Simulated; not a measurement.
**Zr on the Sn site in SnO2: levels by LDA and G0W0**

Wanted: localised states, quasiparticle levels and excitons of Zr on the Sn site in SnO2.

Main program and level: unnamed code; LDA, HSE06 and G0W0 in a supercell, plane waves, PAW.

**1. The starting structure**

The cell holds 24 atoms: 1 Zr, 7 Sn and 16 O. Cell: a = 6.701 Å, b = 6.701 Å, c = 7.941 Å, α = 115.0°, β = 65.0°, γ = 90.0°. It derives from SnO2. Nearest the centre at fractional (0.000, 0.000, 0.000): Zr1 at 0.00 Å, O17 at 2.06 Å, O9 at 2.06 Å, O15 at 2.08 Å, O22 at 2.08 Å, O23 at 2.08 Å, O14 at 2.08 Å, Sn2 at 3.20 Å.

The structure was relaxed with LDA (ions only). The runs that relaxed it are not among those shown.

**2. The perfect supercell: LDA**

This step: DFT, LDA, plane waves, PAW; PAW set soft_1.

Input file input.yaml:

```yaml
crystal:
  lattice:
    - [-4.738, -4.738, 0.0]
    - [-4.738, 4.738, 0.0]
    - [0.0, -4.738, -6.373]
  atoms:
    - { symbol: Sn, position: [0.0, 0.0, 0.0] }
    - { symbol: Sn, position: [0.25, 0.75, 0.5] }
    - { symbol: Sn, position: [0.5, 0.5, 0.0] }
    - { symbol: Sn, position: [0.75, 0.25, 0.5] }
    - { symbol: Sn, position: [0.625, 0.875, 0.75] }
    - { symbol: Sn, position: [0.875, 0.625, 0.25] }
    - { symbol: Sn, position: [0.125, 0.375, 0.75] }
    - { symbol: Sn, position: [0.375, 0.125, 0.25] }
    - { symbol: O, position: [0.6938806991, 0.0, 0.0] }
    - { symbol: O, position: [0.9438806991, 0.75, 0.5] }
    - { symbol: O, position: [0.1938806991, 0.5, 0.0] }
    - { symbol: O, position: [0.4438806991, 0.25, 0.5] }
    - { symbol: O, position: [0.625, 0.1811193009, 0.75] }
    - { symbol: O, position: [0.875, 0.9311193009, 0.25] }
    - { symbol: O, position: [0.125, 0.6811193009, 0.75] }
    - { symbol: O, position: [0.375, 0.4311193009, 0.25] }
    - { symbol: O, position: [0.3061193009, 0.0, 0.0] }
    - { symbol: O, position: [0.5561193009, 0.75, 0.5] }
    - { symbol: O, position: [0.8061193009, 0.5, 0.0] }
    - { symbol: O, position: [0.0561193009, 0.25, 0.5] }
    - { symbol: O, position: [0.625, 0.5688806991, 0.75] }
    - { symbol: O, position: [0.875, 0.3188806991, 0.25] }
    - { symbol: O, position: [0.125, 0.0688806991, 0.75] }
    - { symbol: O, position: [0.375, 0.8188806991, 0.25] }
kpoints:
  mp_grid: { grid: [3, 3, 2] }
hamiltonian:
  xc: lda
  pseudopotentials: { kind: paw, paw: { folder: soft_1 }, xc_functional: pbe }
scf:
  occupations: { method: fixed }
  n_extra_bands: 11
output:
  eigenvalues: true
```

On the command line:

```bash
$ dft run input.yaml --threads 8 --pin off --max-ram 17510MiB --backend cpu --events-out ev --progress --plain --runs-dir out
```

Numbers of over 12 decimals in the logs are rounded to 6 here.

Log:

```text
[...]
--- Band table (eV; the first three rows and the last of 8) ---
  k-point 0: bands = [... 100 lower, 8.3195, 8.3982, 8.3983, 9.1999, 10.3179, 14.1551, 14.1551, 14.1551, ... 7 higher]
  k-point 1: bands = [... 100 lower, 8.3551, 8.3551, 8.6842, 8.6842, 12.8764, 12.8764, 13.8576, 13.8576, ... 7 higher]
  k-point 2: bands = [... 100 lower, 8.4073, 8.4888, 8.6431, 8.9421, 11.7816, 13.5966, 14.1559, 14.5230, ... 7 higher]
  k-point 7: bands = [... 100 lower, 8.4535, 8.4810, 8.4810, 8.7433, 12.4771, 14.0808, 14.0808, 14.5709, ... 7 higher]
[key lines of the parts left out:]
SCF converged after 8 iterations
Free energy (F): -55922.147032 eV
Fermi energy:    9.199857 eV
```

It took 3.5 s on 8 threads of Intel Xeon at 2.70GHz, shared host; peak memory 1.5 GiB; 22 s of CPU time.

This step gave:

| Item | Value |
| --- | --- |
| gap | 1.118 eV |
| valence top at | k = Γ |
| conduction bottom at | k = Γ |
| least direct gap | 1.118 eV |

In a supercell the zone is folded, so edges from different points of the primitive zone can meet at one k.

**3. The perfect supercell: G0W0**

Now the one-shot GW correction: screening in the RPA, then the self-energy of the levels asked for. This step takes PAW set soft_1 files.

This step: G0W0 on LDA, plane waves, PAW; PAW set soft_1.

input.yaml, as its differences from that of step 2:

```diff
@@ -37,4 +37,7 @@
   occupations: { method: fixed }
-  n_extra_bands: 11
-output:
-  eigenvalues: true
+gw:
+  n_empty_bands: 340
+  ecut_chi: 90.0
+  qp_bands: [v5, c5]
+  qp_kpoints: band_edges
+  screening: { model: contour_deformation }
```

Log:

```text
[...]
Crystal: 24 atoms, lattice volume = 286.130 Å³
Basis set: ecut = 420 eV, 5597 PW (Γ)
Bands: 128, of which v1, the nominal top of the filled ones, is band 104 counted from 1 (103 counted from 0)
Symmetry: 16 space group operations
k-points: 8 of 18
[...]
0   107     14.1551   -14.5391    -3.9791   -20.4013  0.7988    16.0913    16.0381  root
[...]
7   106     14.0808   -15.0253    -3.8355   -20.6726  0.7941    15.9450    15.8927  root
     7   107     14.0808   -15.0253    -3.8355   -20.6726  0.7941    15.9450    15.8927  root
     7   108     14.5709   -14.0355    -4.0318   -19.8528  0.7944    16.4110    16.3565  root
     7   109     14.7389   -14.5287    -4.1385   -20.6005  0.7927    16.7349    16.6722  root
[key lines of the parts left out:]
SCF converged after 8 iterations
Free energy (F): -55922.147032 eV
Fermi energy:    9.199855 eV
```

The job ended after 4.6 min (8 threads; peak memory 4.1 GiB; 31 min of CPU time).

This step gave:

- bands summed: 444
- RPA ε∞ on this mesh (eigenvalues): 4.701, 4.711, 4.860
- plane waves in the screening matrix: 541
- G0W0 gap on the mesh: 2.778 eV
- k of the valence top: 0, 0, 0
- k of the conduction bottom: 0, 0, 0
- starting gap on the mesh: 1.118 eV
- least direct G0W0 gap on the computed points: 2.778 eV

The gap on the mesh goes from 1.12 eV to 2.78 eV, a correction of +1.66 eV. Between the two edge states, bare exchange in place of the xc potential would open the gap by 10.34 eV, and correlation takes back 8.68 eV.

**4. The perfect supercell: HSE06**

HSE06 mixes in a quarter of exact exchange at short range. Exchange couples all pairs of k points, which makes a full band path dear, so levels are read on the mesh and at chosen points.

This step: DFT, HSE06, plane waves, PAW; PAW set soft_1.

input.yaml, as its differences from that of step 3:

```diff
@@ -33,11 +33,12 @@
 hamiltonian:
-  xc: lda
-  pseudopotentials: { kind: paw, paw: { folder: soft_1 }, xc_functional: pbe }
+  xc: hse06
+  pseudopotentials: { kind: paw, paw: { folder: soft_1 } }
 scf:
   occupations: { method: fixed }
-gw:
-  n_empty_bands: 340
-  ecut_chi: 90.0
-  qp_bands: [v5, c5]
-  qp_kpoints: band_edges
-  screening: { model: contour_deformation }
+  n_extra_bands: 7
+output:
+  eigenvalues: true
+  write_density: true
+  write_potential: true
+  elf: true
+  volumetric_format: npy
```

Log:

```text
[...]
davidson cushion auto → on  (no smearing: the cushion is to keep the highest requested band from converging to the state above it; pin scf.eigensolver.cushion to override)
Crystal: 24 atoms, lattice volume = 286.130 Å³
Basis set: ecut = 420 eV, 5597 PW (Γ)
Bands: 111, of which v1, the nominal top of the filled ones, is band 104 counted from 1 (103 counted from 0)
Symmetry: 16 space group operations
k-points: 8 of 18
[...]
Fermi energy:    8.224063 eV
[...]
--- Band table (eV; the first three rows and the last of 8) ---
  k-point 0: bands = [... 100 lower, 7.4585, 7.5072, 7.5075, 8.2241, 11.2422, 15.4056, 15.4056, 15.4056, ... 3 higher]
  k-point 1: bands = [... 100 lower, 7.4197, 7.4197, 7.6889, 7.6889, 13.9126, 13.9126, 15.0744, 15.0744, ... 3 higher]
  k-point 2: bands = [... 100 lower, 7.5028, 7.5300, 7.7181, 7.9775, 12.6942, 14.7390, 15.3904, 15.8018, ... 3 higher]
  k-point 7: bands = [... 100 lower, 7.5440, 7.5575, 7.5926, 7.7844, 13.4515, 15.2737, 15.2737, 15.7966, ... 3 higher]
[key lines of the parts left out:]
Free energy (F): -57302.818510 eV
```

Wall time 53 s (8 threads); peak memory 4.8 GiB.

Numbers from this step:

| Quantity | Value |
| --- | --- |
| gap | 3.018 eV |
| valence top at | k = Γ |
| conduction bottom at | k = Γ |
| least direct gap | 3.018 eV |

The gap stands +1.90 eV against LDA.

**5. Is the closed shell lowest? The triplet at this geometry**

This step: DFT, LDA, plane waves, PAW; PAW set soft_1.

Input file input.yaml:

```yaml
crystal:
  lattice:
    - [-4.738, -4.738, 0.0]
    - [-4.738, 4.738, 0.0]
    - [0.0, -4.738, -6.373]
  atoms:
    - { symbol: Zr, position: [0.0, 0.0, 0.0] }
    - { symbol: Sn, position: [0.2509699113, 0.7490300887, 0.4980601773] }
    - { symbol: Sn, position: [0.5, 0.5, 0.0] }
    - { symbol: Sn, position: [0.7490300887, 0.2509699113, 0.5019398227] }
    - { symbol: Sn, position: [0.6246041489, 0.8753958511, 0.7507917021] }
    - { symbol: Sn, position: [0.8739764603, 0.6260235397, 0.2520470795] }
    - { symbol: Sn, position: [0.1260235397, 0.3739764603, 0.7479529205] }
    - { symbol: Sn, position: [0.3753958511, 0.1246041489, 0.2492082979] }
    - { symbol: O, position: [0.6925757021, 0.0, 0.0] }
    - { symbol: O, position: [0.9437962585, 0.7509142021, 0.5018284041] }
    - { symbol: O, position: [0.1933330382, 0.5, 0.0] }
    - { symbol: O, position: [0.4456246626, 0.2490857979, 0.4981715959] }
    - { symbol: O, position: [0.6244237102, 0.1814762447, 0.7511525796] }
    - { symbol: O, position: [0.8733569974, 0.9311146499, 0.2532860053] }
    - { symbol: O, position: [0.1266430026, 0.6778286447, 0.7467139947] }
    - { symbol: O, position: [0.3755762898, 0.4303236651, 0.2488474204] }
    - { symbol: O, position: [0.3074242979, 0.0, 0.0] }
    - { symbol: O, position: [0.5543753374, 0.7509142021, 0.5018284041] }
    - { symbol: O, position: [0.8066669618, 0.5, 0.0] }
    - { symbol: O, position: [0.0562037415, 0.2490857979, 0.4981715959] }
    - { symbol: O, position: [0.6244237102, 0.5696763349, 0.7511525796] }
    - { symbol: O, position: [0.8733569974, 0.3221713553, 0.2532860053] }
    - { symbol: O, position: [0.1266430026, 0.0688853501, 0.7467139947] }
    - { symbol: O, position: [0.3755762898, 0.8185237553, 0.2488474204] }
kpoints:
  mp_grid: { grid: [3, 3, 2] }
hamiltonian:
  xc: lda
  pseudopotentials: { kind: paw, paw: { folder: soft_1 }, xc_functional: pbe }
scf:
  occupations: { method: fermi_dirac, width: 0.01 }
  n_extra_bands: 12
output:
  eigenvalues: true
magnetization:
  spin_polarized: true
  initial_magnetization: 2.0
  spin_locking: { lock_magnetization: hard }
```

Log:

```text
[...]
k-point 0 ↑: bands = [... 99 lower, 8.2738, 8.3406, 8.4239, 9.0502, 10.9049, 13.2127, 14.0052, 14.2589, ... 9 higher]
  k-point 1 ↑: bands = [... 99 lower, 8.3822, 8.4294, 8.5306, 8.5506, 12.6901, 12.9816, 13.2195, 13.6795, ... 9 higher]
  k-point 2 ↑: bands = [... 99 lower, 8.3271, 8.4206, 8.5247, 8.8041, 12.1208, 13.2454, 13.9935, 14.3472, ... 9 higher]
  k-point 9 ↓: bands = [... 99 lower, 8.5151, 8.5280, 8.5588, 8.8126, 12.8516, 13.5169, 13.9389, 14.3239, ... 9 higher]
[key lines of the parts left out:]
SCF converged after 14 iterations
Magnetization: 2.0000 μB (104.0000 up, 102.0000 down)
Free energy (F): -54121.368677 eV
Fermi energy:    10.863664 (↑ 13.022997, ↓ 8.704332) eV
```

It took 13 s on 8 threads; peak memory 1.9 GiB.

**6. The defect cell: LDA**

input.yaml, as its differences from that of step 5:

```diff
@@ -36,9 +36,17 @@
 scf:
-  occupations: { method: fermi_dirac, width: 0.01 }
-  n_extra_bands: 12
+  occupations: { method: fixed }
+  n_extra_bands: 11
 output:
   eigenvalues: true
-magnetization:
-  spin_polarized: true
-  initial_magnetization: 2.0
-  spin_locking: { lock_magnetization: hard }
+  band_densities:
+    - { bands: [v5, v5] }
+    - { bands: [v4, v4] }
+    - { bands: [v3, v3] }
+    - { bands: [v2, v2] }
+    - { bands: [v1, v1] }
+    - { bands: [c1, c1] }
+    - { bands: [c2, c2] }
+    - { bands: [c3, c3] }
+    - { bands: [c4, c4] }
+    - { bands: [c5, c5] }
+  volumetric_format: npy
```

Log:

```text
[...]
Crystal: 24 atoms, lattice volume = 286.130 Å³
Basis set: ecut = 420 eV, 5597 PW (Γ)
Bands: 114, of which v1, the nominal top of the filled ones, is band 103 counted from 1 (102 counted from 0)
Symmetry: 2 space group operations
k-points: 10 of 18
[...]
SCF iter   1: F=—  HF=-54128.851555 eV  |F-HF|=—  |Δ(HF+E_count)|=         —  Δρ=6.89e-2  dr2=1.34e1  ethr=3.10e-3  ⟨swp⟩=4.0  Hψ=4125  notcnv=0  defer=85
[...]
SCF iter  11: F=-54124.999080 eV  HF=-54124.999080 eV  |F-HF|=1.63e-8  |Δ(HF+E_count)|=  2.18e-11  Δρ=3.28e-6  dr2=2.47e-8  ethr=4.85e-11  ⟨swp⟩=11.9  Hψ=4154  notcnv=0
SCF 1 converged in 11 iterations: F = -54124.999080 eV  dr2 = 2.47e-8
[...]
SCF converged after 11 iterations
Free energy (F): -54124.999080 eV
[...]
Internal energy: -54124.999080 eV  (E = F + TS)
E sigma→0 (E₀):  -54124.999080 eV
Fermi energy:    9.271380 eV
[...]
--- Band table (eV; the first three rows and the last of 10) ---
  k-point 0: bands = [... 99 lower, 8.4243, 8.5024, 8.5627, 9.2714, 10.9384, 13.1446, 14.0259, 14.2710, ... 7 higher]
  k-point 1: bands = [... 99 lower, 8.5446, 8.5662, 8.7397, 8.7641, 12.6355, 13.0259, 13.2586, 13.7043, ... 7 higher]
  k-point 2: bands = [... 99 lower, 8.5123, 8.5778, 8.7120, 9.0176, 12.1641, 13.1893, 14.0117, 14.3697, ... 7 higher]
  k-point 9: bands = [... 99 lower, 8.5175, 8.5299, 8.5663, 8.8240, 12.7846, 13.3129, 13.8375, 14.2224, ... 7 higher]
--- Band densities, each state counted as filled ---
  window                                       electrons  max residual (eV)  cut levels
  bands: [v5, v5]                               2.000000             2.0e-5           1
  bands: [v4, v4]                               2.000000             2.0e-5           0
  bands: [v3, v3]                               2.000000             2.1e-5           0
  bands: [v2, v2]                               2.000000             2.1e-5           0
  bands: [v1, v1]                               2.000000             1.8e-5           0
  bands: [c1, c1]                               2.000000             8.2e-7           0
  bands: [c2, c2]                               2.000000             9.5e-7           0
  bands: [c3, c3]                               2.000000             1.3e-6           0
  bands: [c4, c4]                               2.000000             1.2e-6           0
  bands: [c5, c5]                               2.000000             1.7e-6           0
```

Run time: 8.9 s. Hardware: 8 threads; peak memory 1.7 GiB; 61 s of CPU time.

This step gave:

| Item | Value |
| --- | --- |
| highest filled to lowest empty level | 1.667 eV |
| highest filled level at | k = Γ |
| lowest empty level at | k = Γ |
| least direct gap | 1.667 eV |

Levels on the run's own zero; densities are means over the k mesh. Frontier bands, by row:

```csv
band,lowest (eV),highest (eV),share of its density within 3 A of the centre,share of the cell's volume,participation ratio
v5,8.375,8.477,0.3154,0.3954,0.1097
v4,8.424,8.545,0.3659,0.3954,0.1083
v3,8.502,8.578,0.4906,0.3954,0.1085
v2,8.558,8.74,0.4346,0.3954,0.1078
v1,8.692,9.271,0.3812,0.3954,0.0928
c1,10.94,13.12,0.3995,0.3954,0.2439
c2,12.9,13.56,0.6109,0.3954,0.1031
c3,13.26,14.03,0.452,0.3954,0.191
c4,13.7,14.37,0.4793,0.3954,0.2209
c5,14.16,14.54,0.5946,0.3954,0.1523
```

Band density in the ab plane at fractional z = 0.000, through the centre, with atoms of Zr and Sn and O within 0.45 Å of it.

Values in Å⁻³, 10 rows by 16 columns, each cell a mean:
```
0.00 0.00 0.00 0.01 0.06 0.08 0.01 0.00 0.00 0.01 0.05 0.08 0.02 0.00 0.00 0.00
0.00 0.00 0.00 0.00 0.01 0.01 0.00 0.00 0.00 0.00 0.01 0.01 0.00 0.00 0.00 0.00
0.00 0.00 0.00 0.00 0.00 0.00 0.00 0.00 0.00 0.00 0.00 0.00 0.00 0.00 0.00 0.00
0.00 0.00 0.02 0.03 0.01 0.00 0.00 0.00 0.00 0.00 0.00 0.01 0.02 0.03 0.01 0.00
0.00 0.01 0.09 0.17 0.06 0.01 0.00 0.00 0.00 0.00 0.00 0.02 0.11 0.15 0.04 0.00
0.00 0.01 0.08 0.13 0.04 0.01 0.00 0.00 0.00 0.00 0.00 0.02 0.10 0.12 0.03 0.00
0.00 0.00 0.01 0.01 0.01 0.00 0.00 0.00 0.00 0.00 0.00 0.00 0.01 0.01 0.00 0.00
0.00 0.00 0.00 0.00 0.00 0.00 0.00 0.00 0.00 0.00 0.00 0.00 0.00 0.00 0.00 0.00
0.00 0.00 0.00 0.00 0.01 0.02 0.01 0.00 0.00 0.00 0.01 0.02 0.01 0.00 0.00 0.00
0.00 0.00 0.00 0.01 0.06 0.09 0.02 0.00 0.00 0.01 0.05 0.10 0.03 0.00 0.00 0.00
```
Columns run along a (6.7 Å), rows up along b (6.7 Å). Atoms in or near the plane, at fractional coordinates: Zr at (0.00, 0.00), Sn at (0.50, 0.50), O at (0.69, 0.00), O at (0.19, 0.50), O at (0.31, 0.00), O at (0.81, 0.50).

Band density in the ab plane at fractional z = 0.000, through the centre, with atoms of Zr and Sn and O within 0.45 Å of it.

Ten steps, logarithmic in the rise over the least value, from '_' (0.00 Å⁻³) to '@' (0.29 Å⁻³), each cell a mean:
```
....__..==%%%%++::__..--##@@**--..__..
______..==****==::__..--**##++::..__..
______..::----::..____..------..______
__________....__________......________
______________________________________
____..::::..________________..::....__
__..--====--..____________::======--..
..::++##%%++::__________..--**%%##==::
__::++@@@@++::____..______--##@@%%==..
__::++@@@@==..____....__..--##@@##--__
..--**@@%%++::__________..==##@@##==..
..::==****==..__________..--++**++--..
__..::----::______________..::--::..__
______....____________________..______
______________________________________
________..::::..______..::::::..______
______..--++++==..____::==++==::..____
....__..==##%%++::__..--##%%**--..__..
______..--##%%++::____--**%%**::______
```
Columns run along a (6.7 Å), rows up along b (6.7 Å). Atoms in or near the plane, at fractional coordinates: Zr at (0.00, 0.00), Sn at (0.50, 0.50), O at (0.69, 0.00), O at (0.19, 0.50), O at (0.31, 0.00), O at (0.81, 0.50).

The triplet lies +3.63 eV from this closed shell.

[end of part 1 of 2]

[Paths, hosts, dates, memory and timing lines, banners, echoed tables and standing remarks are left out of the program output.]

[Logs are printed without paths, hosts, clocks, repeated set-up lines and the standing remarks that a program may print on its own settings, such as how far it seeks lower states.]

[Runs of the session that timed out or met a known fault of the program may be left out.]

[Cells called generated may have been cut or substituted from an entry of the Crystallography Open Database or the Materials Project.]

[Hosts, paths, dates, database ids (printed as entryN), source tags and the programs' standing remarks are cut or masked in the printed files.]
